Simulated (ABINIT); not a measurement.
# SnS2 (Berndtite-2T): G0W0 in ABINIT against the bands in the screening, part 2 of 2

Aim: move the bands in the screening of a G0W0 run on SnS2 (Berndtite-2T) over a wide range.

ABINIT 10.8.3; PBE and many-body steps on it, plane waves. Known limits of the many-body steps: not at the basis limit; exchange with frozen shells missing; no spin-orbit coupling; coarse k mesh.

So far. Step 2 (Screening, 3×3×2 mesh, 21 bands, screening to 163.3 eV): Local fields lower ε∞ by 15 %. On a Γ-centred mesh this coarse the value itself is usually too large, while a short band sum pulls it down. Step 5 (38 bands): The gap on the mesh goes from 1.89 eV to 2.70 eV, a correction of +0.81 eV.

The database entry behind the starting cell differs from later determinations by our own check (c about 0.5 % short), so it need not match the best structure at ambient conditions.

## (6) Screening, 3×3×2 mesh, 122 bands, screening to 163.3 eV

This step: RPA screening on PBE, plane waves, norm-conserving pseudopotentials.

run.abi reads:

```
acell 3*1.0 Angstrom
rprim 
  3.639000000016 -0.000000000004 0.000000000000
  -1.819500000005 3.151466444388 0.000000000000
  0.000000000000 0.000000000000 5.868000000000
ntypat 2
znucl 50 16
natom 3
typat 1 2 2
xred 
  0.000000000000 0.000000000000 0.000000000000
  0.333333333333 0.666666666667 0.250000000000
  0.666666666667 0.333333333333 0.750000000000
pp_dirpath "pseudos"
pseudos "Sn.upf, S.upf"
ecut 32
ngkpt 3 3 2
nshiftk 1
shiftk 0 0 0
kptopt 1
chksymbreak 0
istwfk *1
occopt 1
irdwfk 1
optdriver 3
nband 122
ecuteps 6
inclvkb 2
awtr 1
symchi 1
indata_prefix "in"
outdata_prefix "out"
tmpdata_prefix "tmp"
```

The run is started by

```bash
OMP_NUM_THREADS=1 mpirun -n 8 abinit run.abi > log
```

The log of the run:

```text
.Version 10.8.3 of ABINIT. v10.8.2 released Aug 2026.

 Symmetries : space group P-3 m 1 (#164); Bravais hP (primitive hexag.)
[... echo of the input left out ...]
== DATASET  1 ==================================================================
-   mpi_nproc: 8, omp_nthreads: 1 (-1 if OMP is not activated)

--- !DatasetInfo
iteration_state: {dtset: 1, }
dimensions: {natom: 3, nkpt: 6, mband: 122, nsppol: 1, nspinor: 1, nspden: 1, mpw: 3959, }
cutoff_energies: {ecut:  32.0, pawecutdg:  -1.0, }
[...]
--------------------------------------------------------------------------------
[... chi0 elements left out ...]
 For q-point:  0.000010 0.000020 0.000030
  dielectric constant =  10.9883
  dielectric constant without local fields =  12.8020

  Average fulfillment of the sum rule on Im[epsilon] for q-point    1 :     80.17  [%]
[... wings left out ...]
  q-point number  2        q = ( 0.333333, 0.000000, 0.000000) [r.l.u.]
--------------------------------------------------------------------------------
[... chi0 elements left out ...]
  Average fulfillment of the sum rule on Im[epsilon] for q-point    2 :     87.55  [%]

 [... 4 further q-points ...]
```

Wall time 19 s (8 MPI ranks of Intel Xeon Platinum 8488C (Sapphire Rapids), shared host); peak memory 1.3 GiB.

Numbers from this step:

- ε∞ with local fields, on this mesh, along the program's q direction: 10.99
- the same without local fields: 12.80
- plasma frequency: 23.08 eV
- plane waves in the screening matrix: 313

## (7) 122 bands

This step: G0W0 on PBE, plane waves, norm-conserving pseudopotentials.

run.abi: that of step 6 with these lines changed.

```diff
@@ -24,8 +24,17 @@
 irdwfk 1
-optdriver 3
+optdriver 4
 nband 122
+gwcalctyp 0
+ecutsigx 32
+symsigma 1
+nkptgw 2
+kptgw 
+  0.0000000000 0.0000000000 0.0000000000
+  0.3333333333 0.0000000000 0.5000000000
+bdgw 
+  11 15
+  12 15
 ecuteps 6
-inclvkb 2
-awtr 1
-symchi 1
+irdscr 1
+ppmodel 1
 indata_prefix "in"
```

The log of the run:

```text
.Version 10.8.3 of ABINIT. v10.8.2 released Aug 2026.

 Symmetries : space group P-3 m 1 (#164); Bravais hP (primitive hexag.)
[... echo of the input left out ...]
== DATASET  1 ==================================================================
-   mpi_nproc: 8, omp_nthreads: 1 (-1 if OMP is not activated)

--- !DatasetInfo
iteration_state: {dtset: 1, }
dimensions: {natom: 3, nkpt: 6, mband: 122, nsppol: 1, nspinor: 1, nspden: 1, mpw: 3959, }
cutoff_energies: {ecut:  32.0, pawecutdg:  -1.0, }
[...]
Band     E0 <VxcDFT>   SigX SigC(E0)      Z dSigC/dE  Sig(E)    E-E0       E
[...]
14   5.663 -12.432  -8.731  -3.318   0.792  -0.263 -12.129   0.303   5.965
       15   8.753 -10.737  -6.262  -4.159   0.801  -0.249 -10.484   0.253   9.005

== END DATASET(S) ==============================================================
================================================================================

 -outvars: echo values of variables after computation  --------
           etotal      0.0000000000E+00
            nband         122
             nkpt           6
          spgroup         164
 [... the other variables as echoed above ...]

 Calculation completed.
```

Run time: 12 s. Hardware: 8 MPI ranks; peak memory 1.3 GiB; 90 s of CPU time.

This step gave:

```
G0W0 gap on the points computed              : 2.633 eV
starting gap on the mesh                     : 1.890 eV
k of the valence top                         : 0, 0, 0
k of the conduction bottom                   : 0.3333, 0, 0.5
least direct G0W0 gap on the computed points : 2.705 eV
```

Against the run before, the gap moves by −0.069 eV.

## (8) Screening, 3×3×2 mesh, 266 bands, screening to 163.3 eV

This step: RPA screening on PBE, plane waves, norm-conserving pseudopotentials.

run.abi: that of step 7 with these lines changed.

```diff
@@ -24,17 +24,8 @@
 irdwfk 1
-optdriver 4
-nband 122
-gwcalctyp 0
-ecutsigx 32
-symsigma 1
-nkptgw 2
-kptgw 
-  0.0000000000 0.0000000000 0.0000000000
-  0.3333333333 0.0000000000 0.5000000000
-bdgw 
-  11 15
-  12 15
+optdriver 3
+nband 266
 ecuteps 6
-irdscr 1
-ppmodel 1
+inclvkb 2
+awtr 1
+symchi 1
 indata_prefix "in"
```

The log of the run:

```text
.Version 10.8.3 of ABINIT. v10.8.2 released Aug 2026.

 Symmetries : space group P-3 m 1 (#164); Bravais hP (primitive hexag.)
[... echo of the input left out ...]
== DATASET  1 ==================================================================
-   mpi_nproc: 8, omp_nthreads: 1 (-1 if OMP is not activated)

--- !DatasetInfo
iteration_state: {dtset: 1, }
dimensions: {natom: 3, nkpt: 6, mband: 266, nsppol: 1, nspinor: 1, nspden: 1, mpw: 3959, }
cutoff_energies: {ecut:  32.0, pawecutdg:  -1.0, }
[...]
--------------------------------------------------------------------------------
[... chi0 elements left out ...]
 For q-point:  0.000010 0.000020 0.000030
  dielectric constant =  11.0062
  dielectric constant without local fields =  12.8146

  Average fulfillment of the sum rule on Im[epsilon] for q-point    1 :    112.79  [%]
[... wings left out ...]
  q-point number  2        q = ( 0.333333, 0.000000, 0.000000) [r.l.u.]
--------------------------------------------------------------------------------
[... chi0 elements left out ...]
  Average fulfillment of the sum rule on Im[epsilon] for q-point    2 :    119.60  [%]

 [... 4 further q-points ...]
```

It took 23 s on 8 MPI ranks; peak memory 1.7 GiB.

This step gave:

| Quantity | Value |
| --- | --- |
| ε∞ with local fields, on this mesh, along the program's q direction | 11.01 |
| the same without local fields | 12.81 |
| plasma frequency | 23.08 eV |
| plane waves in the screening matrix | 313 |

## (9) 266 bands

This step: G0W0 on PBE, plane waves, norm-conserving pseudopotentials.

run.abi: that of step 8 with these lines changed.

```diff
@@ -24,8 +24,17 @@
 irdwfk 1
-optdriver 3
-nband 266
+optdriver 4
+nband 122
+gwcalctyp 0
+ecutsigx 32
+symsigma 1
+nkptgw 2
+kptgw 
+  0.0000000000 0.0000000000 0.0000000000
+  0.3333333333 0.0000000000 0.5000000000
+bdgw 
+  11 15
+  12 15
 ecuteps 6
-inclvkb 2
-awtr 1
-symchi 1
+irdscr 1
+ppmodel 1
 indata_prefix "in"
```

The log of the run:

```text
.Version 10.8.3 of ABINIT. v10.8.2 released Aug 2026.

 Symmetries : space group P-3 m 1 (#164); Bravais hP (primitive hexag.)
[... echo of the input left out ...]
== DATASET  1 ==================================================================
-   mpi_nproc: 8, omp_nthreads: 1 (-1 if OMP is not activated)

--- !DatasetInfo
iteration_state: {dtset: 1, }
dimensions: {natom: 3, nkpt: 6, mband: 122, nsppol: 1, nspinor: 1, nspden: 1, mpw: 3959, }
cutoff_energies: {ecut:  32.0, pawecutdg:  -1.0, }
[...]
Band     E0 <VxcDFT>   SigX SigC(E0)      Z dSigC/dE  Sig(E)    E-E0       E
[...]
14   5.663 -12.432  -8.731  -3.396   0.792  -0.263 -12.191   0.241   5.904
       15   8.753 -10.737  -6.262  -4.201   0.799  -0.251 -10.518   0.219   8.972

== END DATASET(S) ==============================================================
================================================================================

 -outvars: echo values of variables after computation  --------
           etotal      0.0000000000E+00
            nband         122
             nkpt           6
          spgroup         164
 [... the other variables as echoed above ...]

 Calculation completed.
```

The job ended after 8 s (8 MPI ranks; peak memory 1.3 GiB; 62 s of CPU time).

This step gave:

| Quantity | Value |
| --- | --- |
| G0W0 gap on the points computed | 2.64 eV |
| starting gap on the mesh | 1.890 eV |
| k of the valence top | 0, 0, 0 |
| k of the conduction bottom | 0.3333, 0, 0.5 |
| least direct G0W0 gap on the computed points | 2.721 eV |

Against the run before, the gap moves by +0.007 eV.

## (10) Side by side

Times are wall times on 8 MPI ranks of Intel Xeon Platinum 8488C (Sapphire Rapids), shared host, good to a factor of about two. A run's time includes the screening step that it read.

```
      run   mesh  bands  screening cutoff (eV)  DFT gap (eV)  gap on the mesh (eV)  direct (eV)  ε∞ used  time
 21 bands  3×3×2    122                  163.3         1.890                 2.813        2.901    10.66  11 s
 38 bands  3×3×2    122                  163.3         1.890                 2.702        2.754    10.86  13 s
122 bands  3×3×2    122                  163.3         1.890                 2.633        2.705    10.99  30 s
266 bands  3×3×2    122                  163.3         1.890                 2.640        2.721    11.01  31 s
```

## (11) Outcome

```json
{
  "21 bands": "2.813 eV",
  "38 bands": "2.702 eV",
  "122 bands": "2.633 eV",
  "266 bands": "2.640 eV",
  "known limits": "not at the basis limit; exchange with frozen shells missing; no spin-orbit coupling; coarse k mesh"
}
```

In words: The setting moved: bands in the screening. From 21 bands to 266 bands the gap moves by −0.17 eV, for 2.7 times the time. It holds to 0.03 eV from 122 bands on. Bands and screening cutoff are coupled, so a series along one setting does not show full convergence. Bands and cutoff are finite, so the gap is not at the basis limit. The miss can reach some tenths of an eV and take either sign; the mesh is an error of its own. In the G0W0 runs levels were corrected at 2 k points alone, so a gap called «on the mesh» is the least over those, and an edge elsewhere would be missed. The 3×3×2 mesh is coarse for this cell, which bears on the long-range parts of exchange and screening. The norm-conserving file of at least one element keeps a d shell over frozen s and p shells of the same row. Exchange with those shells is missing from the self-energy, an error of 0.3 to 0.9 eV in cases checked, whose sign depends on which edge lies on those atoms. The many-body steps are scalar-relativistic: spin-orbit coupling is not in them.

[Paths, hosts, dates, memory and timing lines, banners, echoed tables and standing remarks are left out of the program output.]

[Logs are printed without paths, hosts, clocks, repeated set-up lines and the standing remarks that a program may print on its own settings, such as how far it seeks lower states.]

[Runs of the session that timed out or met a known fault of the program may be left out.]

[Hosts, paths, dates, database ids (printed as entryN), source tags and the programs' standing remarks are cut or masked in the printed files.]

[G0W0 gaps are taken among the corrected bands and points alone; a level outside them can change the order at an edge.]

[Where the unnamed code stands beside ABINIT at settings called matched, ABINIT's density can come from a denser mesh and the files from another edition; pairs whose starting gaps differed by over 0.03 eV were left out, so agreement reads better than it is.]
